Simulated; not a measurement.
**Be_H (site 2) (−1) in a 72-atom cell of BeH2 (Ibam)**

How does the lattice of BeH2 (Ibam) respond to Be_H (site 2) at charge −1, and which states lie at the filling edge? The model is a cell of 72 host atoms with 1 H taken out and 1 Be put in.

Calculated with an electronic-structure code; plane-wave PAW DFT, PBEsol; relaxation and single points of a defect supercell at fixed charge in a uniform background.

## Step 1: The structure

The cell holds 72 atoms: 25 Be and 47 H. Cell: a = 11.555 Å, b = 8.530 Å, c = 9.625 Å, α = 78.8°, β = 46.4°, γ = 54.8°. It derives from BeH2 (space group Ibam). Nearest the centre at fractional (0.539, 0.461, 0.280): Be55 at 0.00 Å, Be23 at 1.44 Å, Be14 at 1.44 Å, H70 at 2.33 Å, H66 at 2.33 Å, H43 at 2.34 Å, H41 at 2.34 Å, H35 at 2.38 Å. The cell carries charge −1.

Screening for the image-charge correction: ε∞ = (3.63, 3.74, 3.59), ε0 = (4.37, 5.16, 5.26), from a response run on this crystal (DFPT, PBEsol) at that run's own cell.

The cell's shortest repeat is 8.0 Å.

## Step 2: Geometry, PBEsol

Random displacements of about 0.05 Å break the site symmetry at the start, so that the relaxation can reach a distorted minimum if there is one. Forces are taken at one point at (¼, ¼, ¼). The cell holds 1 electron more than the neutral one, with a uniform background that keeps it neutral on the whole.

qm1.relax/input.yaml

```yaml
crystal:
  lattice:
    - [0.0, 8.75735955, 7.53777216]
    - [3.99332615, 0.0, 7.53777216]
    - [3.99332615, 8.75735955, 0.0]
  atoms:
    - { symbol: Be, position: [0.125, 0.625, 0.375] }
    - { symbol: Be, position: [0.375, 0.875, 0.625] }
    - { symbol: Be, position: [0.625, 0.125, 0.875] }
    - { symbol: Be, position: [0.875, 0.375, 0.125] }
    - { symbol: Be, position: [0.125, 0.625, 0.875] }
    - { symbol: Be, position: [0.375, 0.875, 0.125] }
    - { symbol: Be, position: [0.625, 0.125, 0.375] }
    - { symbol: Be, position: [0.875, 0.375, 0.625] }
    - { symbol: Be, position: [0.02468412, 0.47531588, 0.64340939] }
    - { symbol: Be, position: [0.27468412, 0.72531588, 0.89340939] }
    - { symbol: Be, position: [0.52468412, 0.97531588, 0.14340939] }
    - { symbol: Be, position: [0.77468412, 0.22531588, 0.39340939] }
    - { symbol: Be, position: [0.14340939, 0.35659061, 0.02468412] }
    - { symbol: Be, position: [0.39340939, 0.60659061, 0.27468412] }
    - { symbol: Be, position: [0.64340939, 0.85659061, 0.52468412] }
    - { symbol: Be, position: [0.89340939, 0.10659061, 0.77468412] }
    - { symbol: Be, position: [0.10659061, 0.89340939, 0.22531588] }
    - { symbol: Be, position: [0.35659061, 0.14340939, 0.47531588] }
    - { symbol: Be, position: [0.60659061, 0.39340939, 0.72531588] }
    - { symbol: Be, position: [0.85659061, 0.64340939, 0.97531588] }
    - { symbol: Be, position: [0.22531588, 0.77468412, 0.60659061] }
    - { symbol: Be, position: [0.47531588, 0.02468412, 0.85659061] }
    - { symbol: Be, position: [0.72531588, 0.27468412, 0.10659061] }
    - { symbol: Be, position: [0.97531588, 0.52468412, 0.35659061] }
    - { symbol: H, position: [0.16190418, 0.99209117, 0.24854513] }
    - { symbol: H, position: [0.41190418, 0.24209117, 0.49854513] }
    - { symbol: H, position: [0.66190418, 0.49209117, 0.74854513] }
    - { symbol: H, position: [0.91190418, 0.74209117, 0.99854513] }
    - { symbol: H, position: [0.00790883, 0.83809582, 0.40254049] }
    - { symbol: H, position: [0.25790883, 0.08809582, 0.65254049] }
    - { symbol: H, position: [0.50790883, 0.33809582, 0.90254049] }
    - { symbol: H, position: [0.75790883, 0.58809582, 0.15254049] }
    - { symbol: H, position: [0.24854513, 0.59745951, 0.66190418] }
    - { symbol: H, position: [0.49854513, 0.84745951, 0.91190418] }
    - { symbol: H, position: [0.74854513, 0.09745951, 0.16190418] }
    - { symbol: H, position: [0.99854513, 0.34745951, 0.41190418] }
    - { symbol: H, position: [0.09745951, 0.74854513, 0.99209117] }
    - { symbol: H, position: [0.34745951, 0.99854513, 0.24209117] }
    - { symbol: H, position: [0.59745951, 0.24854513, 0.49209117] }
    - { symbol: H, position: [0.84745951, 0.49854513, 0.74209117] }
    - { symbol: H, position: [0.21958051, 0.78041949, 0.46069034] }
    - { symbol: H, position: [0.46958051, 0.03041949, 0.71069034] }
    - { symbol: H, position: [0.71958051, 0.28041949, 0.96069034] }
    - { symbol: H, position: [0.96958051, 0.53041949, 0.21069034] }
    - { symbol: H, position: [0.21069034, 0.28930966, 0.46958051] }
    - { symbol: H, position: [0.46069034, 0.53930966, 0.71958051] }
    - { symbol: H, position: [0.71069034, 0.78930966, 0.96958051] }
    - { symbol: H, position: [0.96069034, 0.03930966, 0.21958051] }
    - { symbol: H, position: [0.03041949, 0.46958051, 0.78930966] }
    - { symbol: H, position: [0.28041949, 0.71958051, 0.03930966] }
    - { symbol: H, position: [0.53041949, 0.96958051, 0.28930966] }
    - { symbol: H, position: [0.78041949, 0.21958051, 0.53930966] }
    - { symbol: H, position: [0.03930966, 0.96069034, 0.78041949] }
    - { symbol: H, position: [0.28930966, 0.21069034, 0.03041949] }
    - { symbol: H, position: [0.53930966, 0.46069034, 0.28041949] }
    - { symbol: H, position: [0.78930966, 0.71069034, 0.53041949] }
    - { symbol: H, position: [0.15254049, 0.50145487, 0.25790883] }
    - { symbol: H, position: [0.40254049, 0.75145487, 0.50790883] }
    - { symbol: H, position: [0.65254049, 0.00145487, 0.75790883] }
    - { symbol: H, position: [0.90254049, 0.25145487, 0.00790883] }
    - { symbol: H, position: [0.00145487, 0.65254049, 0.58809582] }
    - { symbol: H, position: [0.25145487, 0.90254049, 0.83809582] }
    - { symbol: H, position: [0.50145487, 0.15254049, 0.08809582] }
    - { symbol: H, position: [0.75145487, 0.40254049, 0.33809582] }
    - { symbol: H, position: [0.24209117, 0.41190418, 0.84745951] }
    - { symbol: H, position: [0.49209117, 0.66190418, 0.09745951] }
    - { symbol: H, position: [0.74209117, 0.91190418, 0.34745951] }
    - { symbol: H, position: [0.99209117, 0.16190418, 0.59745951] }
    - { symbol: H, position: [0.08809582, 0.25790883, 0.00145487] }
    - { symbol: H, position: [0.33809582, 0.50790883, 0.25145487] }
    - { symbol: H, position: [0.58809582, 0.75790883, 0.50145487] }
    - { symbol: H, position: [0.83809582, 0.00790883, 0.75145487] }
  supercell: [1, 1, 1]
  defects: [{ substitution: { at: 54, symbol: Be } }]
total_charge: -1
basis:
  ecutwfc: 420
  xc_grid: 2
hamiltonian:
  xc: pbesol
kpoints:
  mp_grid: { grid: [1, 1, 1], shift: [0.25, 0.25, 0.25] }
scf:
  occupations: { method: fixed }
  max_iter: 80
output:
  forces: true
  charged_corrections: { epsilon: [3.63, 3.74, 3.59], static_epsilon: [4.37, 5.16, 5.26] }
relax:
  f_tol: 0.02
  max_steps: 80
  random_displacement: { amplitude: 0.05, seed: 2913 }
checkpoint:
  write: "../qm1.relax.run"
  compress: false
  write_wavefunctions: true
  write_every: 100000
```

Started as:

```bash
$ dft run input.yaml --threads 4 --pin off --max-ram 7536MiB --backend cpu --events-out ev --progress --plain --runs-dir out
```

Numbers of over 12 decimals in the logs are rounded to 6 here.

Log:

```text
[... repeated set-up lines and file paths are left out, and long positions are rounded to six places ...]
Engine: dft, aarch64-unknown-linux-gnu
Pseudopotentials: kind: paw
Pseudopotential: Be, paw, valence charge 2, recommended cutoff 420 eV (normal), Be.paw
Pseudopotential: H, paw, valence charge 1, recommended cutoff 420 eV (normal), H.paw
Functional definition: PBEsol
  exchange = pbesol_x
  correlation = pbesol_c
Crystal: 72 atoms, lattice volume = 527.207 Å³
Basis set: ecut = 420 eV, 10305 PW (Γ), exchange–correlation on 160×120×144 points (8 copies of the dense FFT grid, shifted against one another)
Bands: 121, of which v1, the nominal top of the filled ones, is band 49 counted from 1 (48 counted from 0)
Symmetry: 1 space group operations
k-points: 1
Non-local potential: Be, projectors of the file, l = 0: 2, l = 1: 2, l = 2: 1
Non-local potential: H, projectors of the file, l = 0: 2, l = 1: 1
PAW form: soft (Blöchl's): semilocal exchange-correlation on the pseudo side does not see the compensation charge
PAW frozen core: Be, regenerated for the run's functional, and the local potential with it (the file was generated under x = pbe(κ = 0.804, μ = 0.219515), c = pbe(β = 0.066725))
PAW one-centre angular grid: Be, 110 points (default); XC on 64 Gauss nodes
PAW one-centre angular grid: H, 110 points (default); XC on 64 Gauss nodes
Initial density: superposition of atomic densities (neutral atoms scaled as one to the charged cell's electrons: chi_scale 0, normalization atom), corrected by the library's trained network
Initial wavefunctions: pseudopotential atomic-orbital guess
Functional: x = pbesol(κ = 0.804, μ = 0.123457), c = pbesol(β = 0.046)
SCF iter   1: F=—  HF=-2984.674628 eV  |F-HF|=—  |Δ(HF+E_count)|=         —  Δρ=2.06e-2  dr2=4.98e0  ethr=1.77e-3  ⟨swp⟩=6.0  Hψ=501  notcnv=0  defer=70
preconditioner: auto → Resta (q_TF=auto, 2.061 Å⁻¹)  ε∞=2.8  [insulator: Δε(μ)=0.969 eV  Ē_g=11.995 eV  n_scr=78 (ndim 8)  ℏωp=16.0 eV  f_vac=0.000  ε∞_Penn≈2.8]
SCF iter   2: F=—  HF=-2983.426624 eV  |F-HF|=—  |Δ(HF+E_count)|=    1.25e0  Δρ=7.11e-3  dr2=3.16e-1  ethr=1.77e-3  ⟨swp⟩=3.0  Hψ=137  notcnv=0  defer=68
SCF iter   3: F=—  HF=-2983.354633 eV  |F-HF|=—  |Δ(HF+E_count)|=   7.20e-2  Δρ=2.98e-3  dr2=5.24e-2  ethr=3.22e-4  ⟨swp⟩=2.0  Hψ=132  notcnv=0  defer=70
SCF iter   4: F=—  HF=-2983.348099 eV  |F-HF|=—  |Δ(HF+E_count)|=   6.53e-3  Δρ=7.22e-4  dr2=4.24e-3  ethr=5.35e-5  ⟨swp⟩=4.0  Hψ=106  notcnv=0  defer=70
SCF iter   5: F=—  HF=-2983.348562 eV  |F-HF|=—  |Δ(HF+E_count)|=   4.63e-4  Δρ=3.60e-4  dr2=1.18e-3  ethr=4.33e-6  ⟨swp⟩=2.0  Hψ=124  notcnv=0  defer=70
SCF iter   6: F=—  HF=-2983.348550 eV  |F-HF|=—  |Δ(HF+E_count)|=   1.21e-5  Δρ=8.66e-5  dr2=4.50e-5  ethr=1.21e-6  ⟨swp⟩=3.0  Hψ=87  notcnv=0  defer=70
SCF iter   7: F=-2983.348591 eV  HF=-2983.348589 eV  |F-HF|=2.88e-6  |Δ(HF+E_count)|=   3.88e-5  Δρ=2.24e-5  dr2=3.25e-6  ethr=1.02e-8  ⟨swp⟩=5.0  Hψ=270  notcnv=0
SCF 1 converged in 7 iterations: F = -2983.348591 eV  dr2 = 3.25e-6
  greatest PAW one-centre occupation: 0.578 electrons in one spin orbital (limit 2), on the Be atom at site 54 (counted from 0), in its partial waves of l = 1
relax step   1: F+E_penalty+E_count = -2983.34859145 eV  Δ(F+E_penalty+E_count) = +0.000e0 eV  max|allowed force component| = 1.106e1 eV/Å  Δτ_max = 0.0000 Å  (7 SCF iters, dr2 threshold 1.00e-5 eV, accepted)
[... the SCF cycles and remarks between the steps are left out from here to the last step ...]
relax step   2: F+E_penalty+E_count = -2987.52290097 eV  Δ(F+E_penalty+E_count) = -4.174e0 eV  max|allowed force component| = 5.140e0 eV/Å  Δτ_max = 0.1950 Å  (5 SCF iters, dr2 threshold 1.00e-4 eV, accepted)
relax step   3: F+E_penalty+E_count = -2989.71679126 eV  Δ(F+E_penalty+E_count) = -2.194e0 eV  max|allowed force component| = 1.562e0 eV/Å  Δτ_max = 0.1949 Å  (5 SCF iters, dr2 threshold 1.00e-4 eV, accepted)
relax step   4: F+E_penalty+E_count = -2990.27287228 eV  Δ(F+E_penalty+E_count) = -5.561e-1 eV  max|allowed force component| = 4.863e-1 eV/Å  Δτ_max = 0.1949 Å  (5 SCF iters, dr2 threshold 1.00e-4 eV, accepted)
relax step   5: F+E_penalty+E_count = -2990.36056849 eV  Δ(F+E_penalty+E_count) = -8.770e-2 eV  max|allowed force component| = 1.493e-1 eV/Å  Δτ_max = 0.0900 Å  (5 SCF iters, dr2 threshold 2.18e-5 eV, accepted)
relax step   6: F+E_penalty+E_count = -2990.40000443 eV  Δ(F+E_penalty+E_count) = -3.944e-2 eV  max|allowed force component| = 1.910e-1 eV/Å  Δτ_max = 0.2000 Å  (5 SCF iters, dr2 threshold 2.10e-6 eV, accepted)
relax step   7: F+E_penalty+E_count = -2990.51070803 eV  Δ(F+E_penalty+E_count) = -1.107e-1 eV  max|allowed force component| = 4.791e-1 eV/Å  Δτ_max = 0.1990 Å  (5 SCF iters, dr2 threshold 3.44e-6 eV, accepted)
relax step   8: F+E_penalty+E_count = -2990.70805010 eV  Δ(F+E_penalty+E_count) = -1.973e-1 eV  max|allowed force component| = 2.615e-1 eV/Å  Δτ_max = 0.1938 Å  (5 SCF iters, dr2 threshold 1.00e-4 eV, accepted)
relax step   9: F+E_penalty+E_count = -2990.80895701 eV  Δ(F+E_penalty+E_count) = -1.009e-1 eV  max|allowed force component| = 1.214e0 eV/Å  Δτ_max = 0.1942 Å  (5 SCF iters, dr2 threshold 2.04e-5 eV, accepted)
relax step  10: F+E_penalty+E_count = -2990.88815801 eV  Δ(F+E_penalty+E_count) = -7.920e-2 eV  max|allowed force component| = 3.726e-1 eV/Å  Δτ_max = 0.2000 Å  (5 SCF iters, dr2 threshold 1.00e-4 eV, accepted)
relax step  11: F+E_penalty+E_count = -2990.94503342 eV  Δ(F+E_penalty+E_count) = -5.688e-2 eV  max|allowed force component| = 1.718e-1 eV/Å  Δτ_max = 0.1233 Å  (5 SCF iters, dr2 threshold 1.31e-5 eV, accepted)
relax step  12: F+E_penalty+E_count = -2990.95701988 eV  Δ(F+E_penalty+E_count) = -1.199e-2 eV  max|allowed force component| = 9.577e-2 eV/Å  Δτ_max = 0.0389 Å  (5 SCF iters, dr2 threshold 2.78e-6 eV, accepted)
relax step  13: F+E_penalty+E_count = -2990.96018896 eV  Δ(F+E_penalty+E_count) = -3.169e-3 eV  max|allowed force component| = 2.338e-2 eV/Å  Δτ_max = 0.0215 Å  (4 SCF iters, dr2 threshold 1.95e-6 eV, accepted)
relax step  14: F+E_penalty+E_count = -2990.95747297 eV  Δ(F+E_penalty+E_count) = +2.716e-3 eV  max|allowed force component| = 9.173e-2 eV/Å  Δτ_max = 0.0537 Å  (6 SCF iters, rejected (line search))
relax step  15: F+E_penalty+E_count = -2990.96194142 eV  Δ(F+E_penalty+E_count) = -1.752e-3 eV  max|allowed force component| = 4.029e-2 eV/Å  Δτ_max = 0.0262 Å  (6 SCF iters, accepted)
relax step  16: F+E_penalty+E_count = -2990.96438623 eV  Δ(F+E_penalty+E_count) = -2.445e-3 eV  max|allowed force component| = 7.198e-2 eV/Å  Δτ_max = 0.0393 Å  (6 SCF iters, accepted)
relax step  17: F+E_penalty+E_count = -2990.96977506 eV  Δ(F+E_penalty+E_count) = -5.389e-3 eV  max|allowed force component| = 2.434e-1 eV/Å  Δτ_max = 0.1467 Å  (5 SCF iters, dr2 threshold 5.18e-6 eV, accepted)
relax step  18: F+E_penalty+E_count = -2990.98048587 eV  Δ(F+E_penalty+E_count) = -1.071e-2 eV  max|allowed force component| = 1.692e-1 eV/Å  Δτ_max = 0.0334 Å  (4 SCF iters, dr2 threshold 5.92e-5 eV, accepted)
relax step  19: F+E_penalty+E_count = -2991.03320589 eV  Δ(F+E_penalty+E_count) = -5.272e-2 eV  max|allowed force component| = 2.285e-1 eV/Å  Δτ_max = 0.2000 Å  (5 SCF iters, dr2 threshold 1.38e-5 eV, accepted)
relax step  20: F+E_penalty+E_count = -2991.08114251 eV  Δ(F+E_penalty+E_count) = -4.794e-2 eV  max|allowed force component| = 1.763e-1 eV/Å  Δτ_max = 0.1949 Å  (5 SCF iters, dr2 threshold 2.52e-5 eV, accepted)
relax step  21: F+E_penalty+E_count = -2991.09310843 eV  Δ(F+E_penalty+E_count) = -1.197e-2 eV  max|allowed force component| = 2.548e-1 eV/Å  Δτ_max = 0.2000 Å  (5 SCF iters, dr2 threshold 1.85e-5 eV, accepted)
relax step  22: F+E_penalty+E_count = -2991.12706726 eV  Δ(F+E_penalty+E_count) = -3.396e-2 eV  max|allowed force component| = 1.125e-1 eV/Å  Δτ_max = 0.0661 Å  (4 SCF iters, dr2 threshold 3.86e-5 eV, accepted)
relax step  23: F+E_penalty+E_count = -2991.07846091 eV  Δ(F+E_penalty+E_count) = +4.861e-2 eV  max|allowed force component| = 3.164e-1 eV/Å  Δτ_max = 0.2000 Å  (6 SCF iters, dr2 threshold 2.47e-6 eV, rejected (line search))
relax step  24: F+E_penalty+E_count = -2991.13752803 eV  Δ(F+E_penalty+E_count) = -1.046e-2 eV  max|allowed force component| = 5.515e-2 eV/Å  Δτ_max = 0.0627 Å  (7 SCF iters, accepted)
relax step  25: F+E_penalty+E_count = -2991.11989338 eV  Δ(F+E_penalty+E_count) = +1.763e-2 eV  max|allowed force component| = 2.321e-1 eV/Å  Δτ_max = 0.1000 Å  (6 SCF iters, dr2 threshold 5.93e-7 eV, rejected (line search))
relax step  26: F+E_penalty+E_count = -2991.14140933 eV  Δ(F+E_penalty+E_count) = -3.881e-3 eV  max|allowed force component| = 2.997e-2 eV/Å  Δτ_max = 0.0478 Å  (6 SCF iters, accepted)
SCF iter   1: F=—  HF=-2991.142419 eV  |F-HF|=—  |Δ(HF+E_count)|=         —  Δρ=7.85e-4  dr2=2.22e-3  ethr=2.26e-5  ⟨swp⟩=5.0  Hψ=218  notcnv=0  defer=70
SCF iter   2: F=—  HF=-2991.141981 eV  |F-HF|=—  |Δ(HF+E_count)|=   4.38e-4  Δρ=3.98e-4  dr2=5.26e-4  ethr=2.26e-6  ⟨swp⟩=1.0  Hψ=129  notcnv=0  defer=70
SCF iter   3: F=—  HF=-2991.141861 eV  |F-HF|=—  |Δ(HF+E_count)|=   1.20e-4  Δρ=2.47e-5  dr2=3.64e-6  ethr=5.37e-7  ⟨swp⟩=3.0  Hψ=102  notcnv=0  defer=68
SCF iter   4: F=—  HF=-2991.141883 eV  |F-HF|=—  |Δ(HF+E_count)|=   2.28e-5  Δρ=5.60e-6  dr2=1.92e-7  ethr=3.71e-9  ⟨swp⟩=3.0  Hψ=101  notcnv=0  defer=68
SCF iter   5: F=-2991.141883 eV  HF=-2991.141883 eV  |F-HF|=2.44e-9  |Δ(HF+E_count)|=   7.88e-8  Δρ=1.50e-6  dr2=2.50e-8  ethr=1.02e-10  ⟨swp⟩=4.0  Hψ=224  notcnv=0
SCF 27 converged in 5 iterations: F = -2991.141883 eV  dr2 = 2.50e-8
relax step  27: F+E_penalty+E_count = -2991.14188346 eV  Δ(F+E_penalty+E_count) = -4.741e-4 eV  max|allowed force component| = 1.967e-2 eV/Å  Δτ_max = 0.0117 Å  (5 SCF iters, accepted)
NSCF: frozen V_eff on 1 k-points
the band table was solved once a step of the walk had ended and its energy, with any forces and stress, was formed, with the checks that follow a solve (814 applications of the Hamiltonian). They found nothing against the state; [...]
SCF converged after 5 iterations
Free energy (F): -2991.141883 eV
Harris-Foulkes:  -2991.141883 eV  (|F-HF|=2.44e-9)
Internal energy: -2991.141883 eV  (E = F + TS)
E sigma→0 (E₀):  -2991.141883 eV
Fermi energy:    2.028063 eV
--- Per-component energies (eV) ---
  E_band       = -315.271185
  E_kinetic    = 1153.644123
  E_local      = -1000.826483  (includes V_loc(G=0)·N_el)
  E_nonlocal   = 189.082255
  E_hartree    = 231.914054
  E_xc         = -901.724328
  E_vxc        = -1055.666972  (∫ρ·V_xc dr)
  E_paw        = -1455.354594  (= ΣΔE_a)
  E_vpaw       = -65.271559  (= ΣTr[D̂ρ^β])
  E_aug_tail   = -0.060442  (compensation charges beyond the density's cutoff)
  E_ewald      = -1208.054750
  E_core_change = 0.238283  (= ΣΔE_core)
  E_smearing   = -0.000000  (= −TS)
  E_closure    = 0.000000  (closes the sum)
  E_deformation_potential = -9.291852  (in the stress; not in F)
  Σ components = -2991.141883   (vs F -2991.141883, Δ=0.00e0)
--- Forces (eV/Å), atoms counted from 1 ---
  atom   1  Be    -0.00045707    -0.00192256    -0.00101051
  atom   2  Be     0.00149297    -0.00437456     0.00236096
  [... 11 atoms left out ...]
  atom  14  Be    -0.00809365     0.00316095     0.00018110
  [... 8 atoms left out ...]
  atom  23  Be     0.00896126    -0.00131652     0.00119463
  [... 11 atoms left out ...]
  atom  35  H     -0.00401160     0.00130085    -0.00021817
  [... 5 atoms left out ...]
  atom  41  H     -0.00232005     0.00486794     0.00068551
  [... 1 atom left out ...]
  atom  43  H     -0.00087335     0.00242277    -0.00109428
  [... 11 atoms left out ...]
  atom  55  Be    -0.00120867     0.00241441     0.00768885
  [... 2 atoms left out ...]
  atom  58  H      0.00700403    -0.00015829    -0.00237568
  [... 1 atom left out ...]
  atom  60  H      0.00244354     0.00507030    -0.00733910
  [... 5 atoms left out ...]
  atom  66  H     -0.00000943     0.00189845    -0.00370511
  [... 3 atoms left out ...]
  atom  70  H      0.00098563    -0.00062398     0.00172120
  [... 2 atoms left out ...]
  max |Σ_I F_I| component: 8.05e-5 eV/Å
--- Charged-cell corrections in eV (Makov–Payne, q = -1.000 e, ε = [4.370, 5.160, 5.260]) ---
  F (periodic)     = -2991.141883  (uncorrected; the corrections below are reported, never added to it)
  E_corr1          = +0.519439  (monopole, q²α_M/2ε̄L, of the cell on which ε is isotropic)
  F Makov-Payne    = -2990.622444  (F + E_corr1; no measured alignment; for a localised charge, not one spread in a band: unchecked)
  no potential alignment in this run, which stands beside a crystal: run the host's input off dft write-host-input, and read the two finished runs by dft place-levels (neither reads a slab, a wire or a sheet, whose cell leaves a vacuum)
--- Band table (eV) ---
  k-point 0: bands = ["-7.9121", "-6.9185", "-6.6517", "-6.5334", [... 113 left out ...] "12.3834", "12.5894", "12.7421", "12.8025"]
--- Relaxed structure (27 steps of the walk, 24 accepted, 0 SCFs on fresh bases) ---
  F+E_penalty+E_count = -2991.14188346 eV   max|allowed force component| = 1.967e-2 eV/Å
  atoms:
    - { symbol: Be, position: [0.137997, 0.618915, 0.367901] }
    - { symbol: Be, position: [0.371257, 0.888079, 0.626640] }
    [... 11 atoms left out ...]
    - { symbol: Be, position: [0.406355, 0.590084, 0.283649] }
    [... 8 atoms left out ...]
    - { symbol: Be, position: [0.763032, 0.252636, 0.072192] }
    [... 11 atoms left out ...]
    - { symbol: H, position: [0.767928, 0.076218, 0.125710] }
    [... 5 atoms left out ...]
    - { symbol: H, position: [0.214502, 0.774396, 0.460940] }
    [... 1 atom left out ...]
    - { symbol: H, position: [0.717135, 0.278778, 0.956175] }
    [... 11 atoms left out ...]
    - { symbol: Be, position: [0.591337, 0.440405, 0.345856] }
    [... 2 atoms left out ...]
    - { symbol: H, position: [0.367946, 0.820800, 0.507157] }
    [... 1 atom left out ...]
    - { symbol: H, position: [0.952576, 0.236526, -0.081575] }
    [... 5 atoms left out ...]
    - { symbol: H, position: [0.496754, 0.654588, 0.108104] }
    [... 3 atoms left out ...]
    - { symbol: H, position: [0.349552, 0.491558, 0.258851] }
    [... 2 atoms left out ...]
```

Wall time 63 s (4 threads of Arm Neoverse V1, shared host); peak memory 0.75 GiB; 3.9 min of CPU time.

[end of part 1 of 2]

[Logs are printed without paths, hosts, clocks, repeated set-up lines and the standing remarks that a program may print on its own settings, such as how far it seeks lower states.]

[Hosts, paths, dates, database ids (printed as entryN), source tags and the programs' standing remarks are cut or masked in the printed files.]

[A defect's name tells the site on which it was built; relaxed atoms can leave that site.]

[For some hosts the program warned that the k-mesh of the response run may be too coarse for force constants and the static dielectric constant; such warnings are not shown here.]
